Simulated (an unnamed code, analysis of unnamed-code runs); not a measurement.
# A hop of H in Li9S3N (Pm-3m), charge 0, part 3 of 4

Aim: the barrier of one jump in Li9S3N (Pm-3m) at charge 0: H transfer from N to Li. The model is a cell of 104 host atoms with 1 H put in; H is the atom that moves.

unnamed code; plane-wave PAW DFT, PBEsol; nudged elastic band between two relaxed defect structures.

So far, barrier forward (eV): step 4 (nudged elastic band, charge 0) 0.472.

## 5. Single point at the start point, PBEsol, denser k-mesh

Three single points on a mesh of more k-points (start, top, end) test the sampling. The start is shown; top and end are run alike.

This step: plane-wave PAW DFT, PBEsol; single point of a defect supercell on a structure of the PBEsol path.

q0_M1.start.mesh/input.yaml reads:

```yaml
crystal:
  lattice:
    - [10.90945599, 0.0, 0.0]
    - [0.0, 10.90945599, 0.0]
    - [0.0, 0.0, 10.90945599]
  atoms:
    - { symbol: Li, position: [0.39173129, 0.10738482, 0.39273089] }
    - { symbol: Li, position: [0.10813515, 0.10726039, 0.10788664] }
    - { symbol: Li, position: [0.38575473, 0.38026687, 0.38092566] }
    - { symbol: Li, position: [0.10940462, 0.39200943, 0.10783745] }
    - { symbol: Li, position: [0.39267423, 0.1076528, 0.10835519] }
    - { symbol: Li, position: [0.39176124, 0.39205829, 0.10813292] }
    - { symbol: Li, position: [0.24482612, 0.24373829, 0.24441819] }
    - { symbol: Li, position: [0.11101316, 0.39210476, 0.39276527] }
    - { symbol: Li, position: [0.10932994, 0.10713476, 0.39262531] }
    - { symbol: S, position: [0.25018898, 0.24880096, 0.00063393] }
    - { symbol: S, position: [0.00121534, 0.24989243, 0.25055214] }
    - { symbol: S, position: [0.25017111, -4.46e-05, 0.2494857] }
    - { symbol: "N", position: [-0.00034747, -5.254e-05, 0.00062717] }
    - { symbol: Li, position: [0.39246141, 0.10776391, 0.8932772] }
    - { symbol: Li, position: [0.10965762, 0.10734236, 0.60845225] }
    - { symbol: Li, position: [0.39123218, 0.39159896, 0.89351273] }
    - { symbol: Li, position: [0.11143846, 0.39210028, 0.607828] }
    - { symbol: Li, position: [0.39192149, 0.10722666, 0.60908482] }
    - { symbol: Li, position: [0.38642395, 0.38059658, 0.62065561] }
    - { symbol: Li, position: [0.24465119, 0.24402798, 0.75650237] }
    - { symbol: Li, position: [0.10887506, 0.39179764, 0.8929678] }
    - { symbol: Li, position: [0.10776958, 0.10697147, 0.89302466] }
    - { symbol: S, position: [0.25209844, 0.24840788, 0.50084088] }
    - { symbol: S, position: [0.00123758, 0.24982571, 0.75064977] }
    - { symbol: S, position: [0.2501478, -0.00017791, 0.75171828] }
    - { symbol: "N", position: [0.00022063, -7.083e-05, 0.50059498] }
    - { symbol: Li, position: [0.38638174, 0.61990665, 0.38123901] }
    - { symbol: Li, position: [0.10966039, 0.60784741, 0.10798077] }
    - { symbol: Li, position: [0.39124465, 0.89278494, 0.39229566] }
    - { symbol: Li, position: [0.10781944, 0.89237683, 0.10765216] }
    - { symbol: Li, position: [0.39190197, 0.60839946, 0.10793098] }
    - { symbol: Li, position: [0.39249434, 0.89256194, 0.10846727] }
    - { symbol: Li, position: [0.24470583, 0.75575735, 0.24472817] }
    - { symbol: Li, position: [0.10887532, 0.89226769, 0.39247501] }
    - { symbol: Li, position: [0.11138636, 0.60715951, 0.39272073] }
    - { symbol: S, position: [0.25014195, 0.75105605, 0.00048095] }
    - { symbol: S, position: [0.0011702, 0.74997626, 0.25050806] }
    - { symbol: S, position: [0.25206797, 0.50014815, 0.24905739] }
    - { symbol: "N", position: [0.00021567, 0.49991984, 0.00061694] }
    - { symbol: Li, position: [0.39159475, 0.60830491, 0.8936724] }
    - { symbol: Li, position: [0.11198006, 0.60743705, 0.6080754] }
    - { symbol: Li, position: [0.3922251, 0.89226145, 0.8929763] }
    - { symbol: Li, position: [0.10917281, 0.89206121, 0.6079842] }
    - { symbol: Li, position: [0.38620312, 0.62002999, 0.62076761] }
    - { symbol: Li, position: [0.39162779, 0.89298171, 0.60901461] }
    - { symbol: Li, position: [0.24437114, 0.75628394, 0.75699023] }
    - { symbol: Li, position: [0.10750289, 0.89252718, 0.89322248] }
    - { symbol: Li, position: [0.10912213, 0.60729282, 0.8926855] }
    - { symbol: S, position: [0.25198171, 0.75147446, 0.5004468] }
    - { symbol: S, position: [0.00128019, 0.74999463, 0.75063714] }
    - { symbol: S, position: [0.25194519, 0.49973582, 0.7521933] }
    - { symbol: "N", position: [0.00123356, 0.49991807, 0.50059841] }
    - { symbol: Li, position: [0.89186533, 0.108178, 0.39285972] }
    - { symbol: Li, position: [0.61049405, 0.10773616, 0.10839055] }
    - { symbol: Li, position: [0.89191481, 0.39216328, 0.39288739] }
    - { symbol: Li, position: [0.61006787, 0.39173616, 0.10788363] }
    - { symbol: Li, position: [0.89174499, 0.10791537, 0.10859963] }
    - { symbol: Li, position: [0.89194222, 0.39216762, 0.10886032] }
    - { symbol: Li, position: [0.75307536, 0.24786291, 0.24857618] }
    - { symbol: Li, position: [0.61183503, 0.38794604, 0.38860331] }
    - { symbol: Li, position: [0.61003743, 0.10719162, 0.39234004] }
    - { symbol: S, position: [0.75097484, 0.24968941, 0.00072059] }
    - { symbol: S, position: [0.50147978, 0.24906485, 0.24973495] }
    - { symbol: S, position: [0.751016, 2.679e-05, 0.25034799] }
    - { symbol: "N", position: [0.50130394, -6.453e-05, 0.0006227] }
    - { symbol: Li, position: [0.89154405, 0.10806489, 0.89302647] }
    - { symbol: Li, position: [0.61044689, 0.10741012, 0.60860905] }
    - { symbol: Li, position: [0.89126091, 0.39180793, 0.89285565] }
    - { symbol: Li, position: [0.61215185, 0.3880388, 0.61181898] }
    - { symbol: Li, position: [0.89202461, 0.10792806, 0.60889862] }
    - { symbol: Li, position: [0.89262167, 0.3923734, 0.60877339] }
    - { symbol: Li, position: [0.75297273, 0.24812022, 0.75239634] }
    - { symbol: Li, position: [0.60975086, 0.39169174, 0.89292466] }
    - { symbol: Li, position: [0.61018459, 0.10738836, 0.89263287] }
    - { symbol: S, position: [0.7497137, 0.25027536, 0.50068263] }
    - { symbol: S, position: [0.50173897, 0.24898823, 0.75148851] }
    - { symbol: S, position: [0.750963, -0.00011878, 0.75086103] }
    - { symbol: "N", position: [0.50103636, -7.541e-05, 0.50061159] }
    - { symbol: Li, position: [0.89258055, 0.60802794, 0.39306598] }
    - { symbol: Li, position: [0.61043004, 0.60799454, 0.10807648] }
    - { symbol: Li, position: [0.89125625, 0.89215815, 0.39251519] }
    - { symbol: Li, position: [0.61022607, 0.89197381, 0.10813079] }
    - { symbol: Li, position: [0.89202849, 0.60820333, 0.10859918] }
    - { symbol: Li, position: [0.89159485, 0.89233546, 0.10878833] }
    - { symbol: Li, position: [0.75295358, 0.75174235, 0.24880921] }
    - { symbol: Li, position: [0.60976549, 0.89222293, 0.3923429] }
    - { symbol: Li, position: [0.61211113, 0.61112985, 0.38864976] }
    - { symbol: S, position: [0.7509815, 0.75017567, 0.00061652] }
    - { symbol: S, position: [0.50169853, 0.75079268, 0.2496798] }
    - { symbol: S, position: [0.74978178, 0.49998176, 0.25090508] }
    - { symbol: "N", position: [0.5010428, 0.49992766, 0.00061774] }
    - { symbol: Li, position: [0.8916852, 0.60819245, 0.89302488] }
    - { symbol: Li, position: [0.61259483, 0.61154891, 0.61221178] }
    - { symbol: Li, position: [0.89112906, 0.89206986, 0.89280302] }
    - { symbol: Li, position: [0.60992168, 0.89208249, 0.60828813] }
    - { symbol: Li, position: [0.89287412, 0.60794445, 0.60865107] }
    - { symbol: Li, position: [0.89173749, 0.89233768, 0.60888534] }
    - { symbol: Li, position: [0.75294902, 0.75187721, 0.75260244] }
    - { symbol: Li, position: [0.61001428, 0.89203456, 0.89277122] }
    - { symbol: Li, position: [0.60989002, 0.60762483, 0.89275337] }
    - { symbol: S, position: [0.74976065, 0.74954809, 0.50050745] }
    - { symbol: S, position: [0.50190261, 0.75083287, 0.75150452] }
    - { symbol: S, position: [0.74974865, 0.49980629, 0.75024458] }
    - { symbol: "N", position: [0.50353319, 0.49978052, 0.50048117] }
    - { symbol: H, position: [0.40582213, 0.50039456, 0.50110842] }
basis:
  ecutwfc: 420
  xc_grid: 2
hamiltonian:
  xc: pbesol
kpoints:
  mp_grid: { grid: [2, 2, 2], shift: [0.5, 0.5, 0.5] }
magnetization:
  spin_polarized: true
  initial_magnetization: 1
  spin_locking: { lock_magnetization: hard }
scf:
  occupations: { method: fixed }
  max_iter: 120
output:
  forces: true
  eigenvalues: true
checkpoint:
  write: "../q0_M1.start.mesh.run"
  compress: false
  write_wavefunctions: false
  write_every: 100000
```

Run with:

```
dft run input.yaml --threads 32 --pin off --max-ram 84787MiB --backend cuda --events-out ev --progress --plain --runs-dir out --max-vram 78GiB
```

Numbers of over 12 decimals in the logs are rounded to 6 here.

What it wrote:

```text
[...]
Crystal: 105 atoms, lattice volume = 1298.402 Å³
Basis set: ecut = 420 eV, 25413 PW (Γ), exchange–correlation on 150×150×150 points (8 copies of the dense FFT grid, shifted against one another)
[...]
SCF iter   1: F=—  HF=-39020.281059 eV  |F-HF|=—  |Δ(HF+E_count)|=         —  Δρ=2.08e-2 (↑1.96e-2 ↓2.08e-2)  dr2=4.73e1  dr2_m=1.60e-2  M=1.000 μB ∫|m|=1.001 μB  β_m=0.30  ethr=3.10e-3  ⟨swp⟩=5.0  Hψ [...]
[...]
SCF iter   2: F=—  HF=-39010.888467 eV  |F-HF|=—  |Δ(HF+E_count)|=    9.39e0  Δρ=1.25e-2 (↑1.16e-2 ↓1.25e-2)  dr2=1.43e1  dr2_m=8.54e-3  M=1.000 μB ∫|m|=1.001 μB  β_m=0.44  ethr=3.10e-3  ⟨swp⟩=2.0  Hψ [...]
[...]
SCF iter   5: F=—  HF=-39006.524682 eV  |F-HF|=—  |Δ(HF+E_count)|=   1.30e-2  Δρ=4.37e-4 (↑4.37e-4 ↓4.28e-4)  dr2=1.12e-2  dr2_m=4.17e-5  M=1.000 μB ∫|m|=1.130 μB  β_m=0.81  ethr=1.89e-5  ⟨swp⟩=2.5  H [...]
SCF iter   6: F=—  HF=-39006.528406 eV  |F-HF|=—  |Δ(HF+E_count)|=   3.72e-3  Δρ=3.35e-4 (↑3.35e-4 ↓3.11e-4)  dr2=6.30e-3  dr2_m=1.23e-5  M=1.000 μB ∫|m|=1.133 μB  β_m=0.65  ethr=2.79e-6  ⟨swp⟩=3.0  H [...]
[...]
SCF 1 converged in 12 iterations: F = -39006.526561 eV  dr2 = 1.18e-8
[...]
SCF converged after 12 iterations
[...]
```

The job ended after 2.8 s (1 × NVIDIA GB200 with 32 threads of Arm Neoverse V2, shared host; peak memory 1.4 GiB).

Numbers from this step:

```yaml
free_energy: -39006.5266 eV
total_moment: 1 μB
integral_of_the_absolute_spin_density: 1.135 μB
spin_contamination: 0.002580
```

## 6. Barrier from single points, PBEsol, denser k-mesh

Analysis of the runs above: barrier from PBEsol single points on the PBEsol path.

It gives:

```
barrier forward  : 0.4703 eV
barrier backward : 0.03049 eV
end less start   : 0.4398 eV
```

This gives 0.470 eV against the band's 0.472 eV (backward 0.030 against 0.031 eV). This mesh holds only the band's own point and its sign variants, so it tests the average over those and no finer sampling.

## 7. Single point at the start point, LDA

Three single points with LDA show how much the barrier depends on that choice; lattice and path are kept. The start is shown; top and end are run alike.

This step: plane-wave PAW DFT, LDA; single point of a defect supercell on a structure of the PBEsol path.

q0_M1.start.lda/input.yaml, as its differences from q0_M1.start.mesh/input.yaml of step 5:

```diff
@@ -115,5 +115,5 @@
 hamiltonian:
-  xc: pbesol
+  xc: lda
 kpoints:
-  mp_grid: { grid: [2, 2, 2], shift: [0.5, 0.5, 0.5] }
+  mp_grid: { grid: [1, 1, 1], shift: [0.25, 0.25, 0.25] }
 magnetization:
@@ -129,3 +129,3 @@
 checkpoint:
-  write: "../q0_M1.start.mesh.run"
+  write: "../q0_M1.start.lda.run"
   compress: false
```

What it wrote:

```text
[...]
Crystal: 105 atoms, lattice volume = 1298.402 Å³
Basis set: ecut = 420 eV, 25413 PW (Γ), exchange–correlation on 150×150×150 points (8 copies of the dense FFT grid, shifted against one another)
[...]
SCF iter   1: F=—  HF=-38523.695590 eV  |F-HF|=—  |Δ(HF+E_count)|=         —  Δρ=2.03e-2 (↑1.92e-2 ↓2.03e-2)  dr2=4.74e1  dr2_m=1.59e-2  M=1.000 μB ∫|m|=1.001 μB  β_m=0.30  ethr=3.10e-3  ⟨swp⟩=5.0  Hψ [...]
[...]
SCF iter   2: F=—  HF=-38514.733628 eV  |F-HF|=—  |Δ(HF+E_count)|=    8.96e0  Δρ=1.18e-2 (↑1.09e-2 ↓1.18e-2)  dr2=1.38e1  dr2_m=8.36e-3  M=1.000 μB ∫|m|=1.002 μB  β_m=0.43  ethr=3.10e-3  ⟨swp⟩=2.0  Hψ [...]
[...]
SCF iter   5: F=—  HF=-38510.072536 eV  |F-HF|=—  |Δ(HF+E_count)|=   1.59e-3  Δρ=4.94e-4 (↑4.94e-4 ↓4.82e-4)  dr2=1.43e-2  dr2_m=2.07e-5  M=1.000 μB ∫|m|=1.051 μB  β_m=0.75  ethr=1.82e-5  ⟨swp⟩=2.0  H [...]
SCF iter   6: F=—  HF=-38510.073969 eV  |F-HF|=—  |Δ(HF+E_count)|=   1.43e-3  Δρ=3.28e-4 (↑3.28e-4 ↓3.03e-4)  dr2=5.81e-3  dr2_m=1.59e-5  M=1.000 μB ∫|m|=1.051 μB  β_m=0.63  ethr=3.57e-6  ⟨swp⟩=3.0  H [...]
[...]
SCF 1 converged in 11 iterations: F = -38510.072169 eV  dr2 = 6.96e-8
[...]
SCF converged after 11 iterations
[...]
```

It took 1.6 s on 1 × NVIDIA GB200 with 32 threads; peak memory 1.4 GiB.

Read from the output:

| Item | Value |
| --- | --- |
| free energy | -38510.0722 eV |
| total moment | 1 μB |
| integral of the absolute spin density | 1.051 μB |
| spin contamination | 6.98e-4 |

## 8. Barrier from single points, LDA

Analysis of the runs above: barrier from LDA single points on the PBEsol path.

It gives:

- barrier forward: 0.5069 eV
- barrier backward: 0.02377 eV
- end less start: 0.4831 eV

This gives 0.507 eV against the band's 0.472 eV.

[end of part 3 of 4]

[Logs are printed without paths, hosts, clocks, repeated set-up lines and the standing remarks that a program may print on its own settings, such as how far it seeks lower states.]

[Hosts, paths, dates, database ids (printed as entryN), source tags and the programs' standing remarks are cut or masked in the printed files.]
